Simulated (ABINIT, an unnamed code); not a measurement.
# A GW chain in ABINIT: MoSe2 (P6_3/mmc), part 2 of 2

Wanted: ground state, empty states, screening and self-energy for MoSe2 (P6_3/mmc).

ABINIT 10.8.3; PBE and many-body steps on it, plane waves. Known limits of the many-body steps: not at the basis limit; no spin-orbit coupling; coarse k mesh.

So far. Step 2 (Ground state): The gap is indirect, with the least direct gap 0.48 eV higher. Step 3 (Empty states on the mesh, 3×3×1 mesh, 299 bands): On this mesh the gap is 0.893 eV.

The database entry behind the starting cell has ideal inner coordinates that were not refined, so it need not match the best structure at ambient conditions.

## (4) Screening, 3×3×1 mesh, 273 bands, screening to 174.2 eV

The RPA dielectric matrix is built and inverted for each q.

This step: RPA screening on PBE, plane waves, norm-conserving pseudopotentials.

Input file run.abi:

```
acell 3*1.0 Angstrom
rprim 
  3.287999999975 0.000000000006 0.000000000000
  -1.643999999993 2.847491527619 0.000000000000
  0.000000000000 0.000000000000 12.900000000000
ntypat 2
znucl 42 34
natom 6
typat 1 1 2 2 2 2
xred 
  0.333333333333 0.666666666667 0.250000000000
  0.666666666667 0.333333333333 0.750000000000
  0.333333333333 0.666666666667 0.625000000000
  0.666666666667 0.333333333333 0.125000000000
  0.333333333333 0.666666666667 0.875000000000
  0.666666666667 0.333333333333 0.375000000000
pp_dirpath "pseudos"
pseudos "Mo.upf, Se.upf"
ecut 48
ngkpt 3 3 1
nshiftk 1
shiftk 0 0 0
kptopt 1
chksymbreak 0
istwfk *1
occopt 1
irdwfk 1
optdriver 3
nband 273
ecuteps 6.4
inclvkb 2
awtr 1
symchi 1
indata_prefix "in"
outdata_prefix "out"
tmpdata_prefix "tmp"
```

Started as:

```
$ OMP_NUM_THREADS=1 mpirun -n 4 abinit run.abi > log
```

Numbers of over 12 decimals in the logs are rounded to 6 here.

Log:

```text
.Version 10.8.3 of ABINIT. v10.8.2 released Aug 2026.

 Symmetries : space group P6_3/m m c (#194); Bravais hP (primitive hexag.)
[... echo of the input left out ...]
== DATASET  1 ==================================================================
-   mpi_nproc: 4, omp_nthreads: 1 (-1 if OMP is not activated)

--- !DatasetInfo
iteration_state: {dtset: 1, }
dimensions: {natom: 6, nkpt: 3, mband: 273, nsppol: 1, nspinor: 1, nspden: 1, mpw: 12966, }
cutoff_energies: {ecut:  48.0, pawecutdg:  -1.0, }
electrons: {nelect:   1.24000000E+02, charge:   0.00000000E+00, occopt:   1.00000000E+00, tsmear:   1.00000000E-02, }

 SCREENING: Calculation of the susceptibility and dielectric matrices

 Based on a program developped by R.W. Godby, V. Olevano, G. Onida, and L. Reining.
 Incorporated in ABINIT by V. Olevano, G.-M. Rignanese, and M. Torrent.
.Using double precision arithmetic ; gwpc =  8

[... cell and pseudopotentials left out ...]
--------------------------------------------------------------------------------

 ==== K-mesh for the wavefunctions ====
 Number of points in the irreducible wedge :     3
[... list of points left out ...]
 Together with 24 symmetry operations and time-reversal symmetry
 yields     9 points in the full Brillouin Zone.

 ==== Q-mesh for the screening function ====
 Number of points in the irreducible wedge :     3
[... list of points left out ...]
 Together with 24 symmetry operations and time-reversal symmetry
 yields     9 points in the full Brillouin Zone.

 setmesh: FFT mesh size selected  =    24x   24x  108
          total number of points  =        62208

 vcoul_init : cutoff-mode = AUXILIARY_FUNCTION
 q-points for optical limit:   1
     1)      0.000010    0.000020    0.000030

- screening: taking advantage of time-reversal symmetry
- Maximum band index for partially occupied states nbvw = 62
- Remaining bands to be divided among processors   nbcw = 211
- Number of bands treated by each node ~52

 Number of electrons calculated from density =  124.0000; Expected =  124.0000
 average of density, n =  0.152139
 r_s =    1.1620
 omega_plasma =   37.6250 [eV]

 calculating chi0 at frequencies [eV] :
  1    0.000000E+00    0.000000E+00
  2    0.000000E+00    3.762497E+01

--------------------------------------------------------------------------------
  q-point number  1        q = ( 0.000000, 0.000000, 0.000000) [r.l.u.]
--------------------------------------------------------------------------------
[... chi0 elements left out ...]
 For q-point:  0.000010 0.000020 0.000030
  dielectric constant =  18.5136
  dielectric constant without local fields =  21.0290

  Average fulfillment of the sum rule on Im[epsilon] for q-point    1 :     46.78  [%]
[... wings left out ...]
  q-point number  2        q = ( 0.333333, 0.000000, 0.000000) [r.l.u.]
--------------------------------------------------------------------------------
[... chi0 elements left out ...]
  Average fulfillment of the sum rule on Im[epsilon] for q-point    2 :     45.10  [%]

 [... 1 further q-points ...]
```

This step gave:

| Item | Value |
| --- | --- |
| ε∞ with local fields, on this mesh, along the program's q direction | 18.51 |
| the same without local fields | 21.03 |
| plasma frequency | 37.62 eV |
| plane waves in the screening matrix | 663 |

Local fields lower ε∞ by 12 %. On a Γ-centred mesh this coarse the value itself is usually too large, while a short band sum pulls it down.

## (5) Self-energy, 3×3×1 mesh, 273 bands, screening to 174.2 eV

The self-energy is evaluated for the states that the input lists, and the levels follow from it, in one-shot runs by the linearised quasiparticle equation.

This step: G0W0 on PBE, plane waves, norm-conserving pseudopotentials.

run.abi: that of step 4 with these lines changed.

```diff
@@ -27,8 +27,17 @@
 irdwfk 1
-optdriver 3
+optdriver 4
 nband 273
+gwcalctyp 0
+ecutsigx 48
+symsigma 1
+nkptgw 2
+kptgw 
+  0.0000000000 0.0000000000 0.0000000000
+  0.3333333333 0.3333333333 0.0000000000
+bdgw 
+  61 64
+  61 64
 ecuteps 6.4
-inclvkb 2
-awtr 1
-symchi 1
+irdscr 1
+ppmodel 1
 indata_prefix "in"
```

Log:

```text
.Version 10.8.3 of ABINIT. v10.8.2 released Aug 2026.

 Symmetries : space group P6_3/m m c (#194); Bravais hP (primitive hexag.)
[... echo of the input left out ...]
== DATASET  1 ==================================================================
-   mpi_nproc: 4, omp_nthreads: 1 (-1 if OMP is not activated)

--- !DatasetInfo
iteration_state: {dtset: 1, }
dimensions: {natom: 6, nkpt: 3, mband: 273, nsppol: 1, nspinor: 1, nspden: 1, mpw: 12966, }
cutoff_energies: {ecut:  48.0, pawecutdg:  -1.0, }
electrons: {nelect:   1.24000000E+02, charge:   0.00000000E+00, occopt:   1.00000000E+00, tsmear:   1.00000000E-02, }

 SIGMA: Calculation of the GW corrections

 Based on a program developped by R.W. Godby, V. Olevano, G. Onida, and L. Reining.
 Incorporated in ABINIT by V. Olevano, G.-M. Rignanese, and M. Torrent.
.Using double precision arithmetic ; gwpc =  8

[... cell and pseudopotentials left out ...]
--------------------------------------------------------------------------------

 ==== K-mesh for the wavefunctions ====
 Number of points in the irreducible wedge :     3
[... list of points left out ...]
 Together with 24 symmetry operations and time-reversal symmetry
 yields     9 points in the full Brillouin Zone.

 ==== Q-mesh for screening function ====
 Number of points in the irreducible wedge :     3
[... list of points left out ...]
 Together with 24 symmetry operations and time-reversal symmetry
 yields     9 points in the full Brillouin Zone.

 vcoul_init : cutoff-mode = AUXILIARY_FUNCTION
 q-points for optical limit:   1
     1)      0.000010    0.000020    0.000030
 setmesh: FFT mesh size selected  =    36x   36x  160
          total number of points  =       207360

 Number of electrons calculated from density =  124.0000; Expected =  124.0000
 average of density, n =  0.152139
 r_s =    1.1620
 omega_plasma =   37.6250 [eV]

 === KS Band Gaps ===
  >>>> For spin  1
   Minimum direct gap =   1.3759 [eV], located at k-point      :   0.3333  0.3333  0.0000
   Fundamental gap    =   0.8933 [eV], Top of valence bands at :   0.0000  0.0000  0.0000
                                       Bottom of conduction at :   0.3333  0.3333  0.0000
 SIGMA fundamental parameters:
 PLASMON POLE MODEL  1
 number of plane-waves for SigmaX                12965
 number of plane-waves for SigmaC and W            663
 number of plane-waves for wavefunctions         12965
 number of bands                                   273
 number of independent spin polarizations            1
 number of spinorial components                      1
 number of k-points in IBZ                           3
 number of q-points in IBZ                           3
 number of symmetry operations                      24
 number of k-points in BZ                            9
 number of q-points in BZ                            9
 number of frequencies for dSigma/dE                 9
 frequency step for dSigma/dE [eV]                0.25
 number of omega for Sigma on real axis              0
 max omega for Sigma on real axis  [eV]           0.00
 zcut for avoiding poles [eV]                     0.10

 EPSILON^-1 parameters (SCR file):
 dimension of the eps^-1 matrix on file            663
 dimension of the eps^-1 matrix used               663
 number of plane-waves for wavefunctions         12965
 number of bands                                   273
 number of q-points in IBZ                           3
 number of frequencies                               2
 number of real frequencies                          1
 number of imag frequencies                          1

 matrix elements of self-energy operator (all in [eV])

 Perturbative Calculation

--- !SelfEnergy_ee
iteration_state: {dtset: 1, }
kpoint     : [   0.000,    0.000,    0.000, ]
spin       : 1
KS_gap     :    2.414
QP_gap     :    2.877
Delta_QP_KS:    0.463
data: !SigmaeeData |
     Band     E0 <VxcDFT>   SigX SigC(E0)      Z dSigC/dE  Sig(E)    E-E0       E
       61   8.363 -14.845 -17.268   1.987   0.800  -0.250 -15.194  -0.349   8.015
       62   9.239 -16.940 -17.760   0.868   0.783  -0.278 -16.902   0.037   9.276
       63  11.653 -16.438 -11.846  -3.961   0.792  -0.262 -15.938   0.500  12.153
       64  11.653 -16.438 -11.846  -3.961   0.792  -0.262 -15.938   0.500  12.153

--- !SelfEnergy_ee
iteration_state: {dtset: 1, }
kpoint     : [   0.333,    0.333,    0.000, ]
spin       : 1
KS_gap     :    1.376
QP_gap     :    1.935
Delta_QP_KS:    0.559
data: !SigmaeeData |
     Band     E0 <VxcDFT>   SigX SigC(E0)      Z dSigC/dE  Sig(E)    E-E0       E
       61   8.583 -16.294 -17.494   1.195   0.782  -0.279 -16.298  -0.004   8.579
       62   8.756 -16.800 -17.932   1.184   0.781  -0.281 -16.760   0.040   8.796
       63  10.132 -17.558 -12.754  -4.033   0.776  -0.288 -16.959   0.599  10.731
       64  10.132 -17.558 -12.754  -4.033   0.776  -0.288 -16.959   0.599  10.731

== END DATASET(S) ==============================================================
================================================================================

 -outvars: echo values of variables after computation  --------
           etotal      0.0000000000E+00
            nband         273
             nkpt           3
          spgroup         194
 [... the other variables as echoed above ...]

 Calculation completed.
```

This step gave:

* G0W0 gap on the points computed: 1.455 eV
* starting gap on the mesh: 0.8933 eV
* k of the valence top: 0, 0, 0
* k of the conduction bottom: 0.3333, 0.3333, 0
* Z at the valence top: 0.783
* Z at the conduction bottom: 0.776
* least direct G0W0 gap on the computed points: 1.935 eV

The gap on the mesh goes from 0.89 eV to 1.46 eV, a correction of +0.56 eV.

Limits: finite bands, cutoff and mesh; no spin-orbit coupling; coarse k mesh. v1 is the top filled band, c1 the lowest empty one. Levels before and after the correction, in eV, zero at the valence-band top of each column:

```
           conduction bottom  valence top
Kohn-Sham               0.89         0.00
     G0W0               1.46         0.00
```

```
                           level  energy (eV)
Kohn-Sham                   Γ v2       -0.875
Kohn-Sham                   Γ v1        0.000
Kohn-Sham                Γ c1-c2        2.414
Kohn-Sham     (0.333 0.333 0) v2       -0.656
Kohn-Sham     (0.333 0.333 0) v1       -0.482
Kohn-Sham  (0.333 0.333 0) c1-c2        0.893
     G0W0                   Γ v2       -1.261
     G0W0                   Γ v1        0.000
     G0W0                Γ c1-c2        2.877
     G0W0     (0.333 0.333 0) v2       -0.697
     G0W0     (0.333 0.333 0) v1       -0.480
     G0W0  (0.333 0.333 0) c1-c2        1.455
```

## (7) What came out

| Property | Result |
| --- | --- |
| PBE gap | 0.89 eV, indirect |
| G0W0 gap on the mesh | 1.46 eV |
| GW settings | 3×3×1 mesh, 273 bands, screening to 174.2 eV, Godby-Needs plasmon pole |
| known limits | not at the basis limit; no spin-orbit coupling; coarse k mesh |

**Reading.** G0W0 moves the gap on the mesh from 0.89 eV to 1.46 eV (+0.56 eV), with Z of 0.78 and 0.78 at the edges. Local fields lower the RPA ε∞ on this mesh from 21.03 to 18.51; a Γ-centred mesh this coarse tends to raise both, most where the direct gap is narrow, while a short band sum lowers them. Only 2 of the mesh's irreducible points were corrected, so a valley elsewhere could overtake. Bands and cutoff are finite, so the gap is not at the basis limit. The miss can reach some tenths of an eV and take either sign; the mesh is an error of its own. In the G0W0 run levels were corrected at 2 k points alone, so a gap called «on the mesh» is the least over those, and an edge elsewhere would be missed. The 3×3×1 mesh is coarse for this cell, which bears on the long-range parts of exchange and screening. The many-body steps are scalar-relativistic: spin-orbit coupling is not in them.

[Paths, hosts, dates, memory and timing lines, banners, echoed tables and standing remarks are left out of the program output.]

[Logs are printed without paths, hosts, clocks, repeated set-up lines and the standing remarks that a program may print on its own settings, such as how far it seeks lower states.]

[Runs of the session that timed out or met a known fault of the program may be left out.]

[Hosts, paths, dates, database ids (printed as entryN), source tags and the programs' standing remarks are cut or masked in the printed files.]

[G0W0 gaps are taken among the corrected bands and points alone; a level outside them can change the order at an edge.]

[Where the unnamed code stands beside ABINIT at settings called matched, ABINIT's density can come from a denser mesh and the files from another edition; pairs whose starting gaps differed by over 0.03 eV were left out, so agreement reads better than it is.]
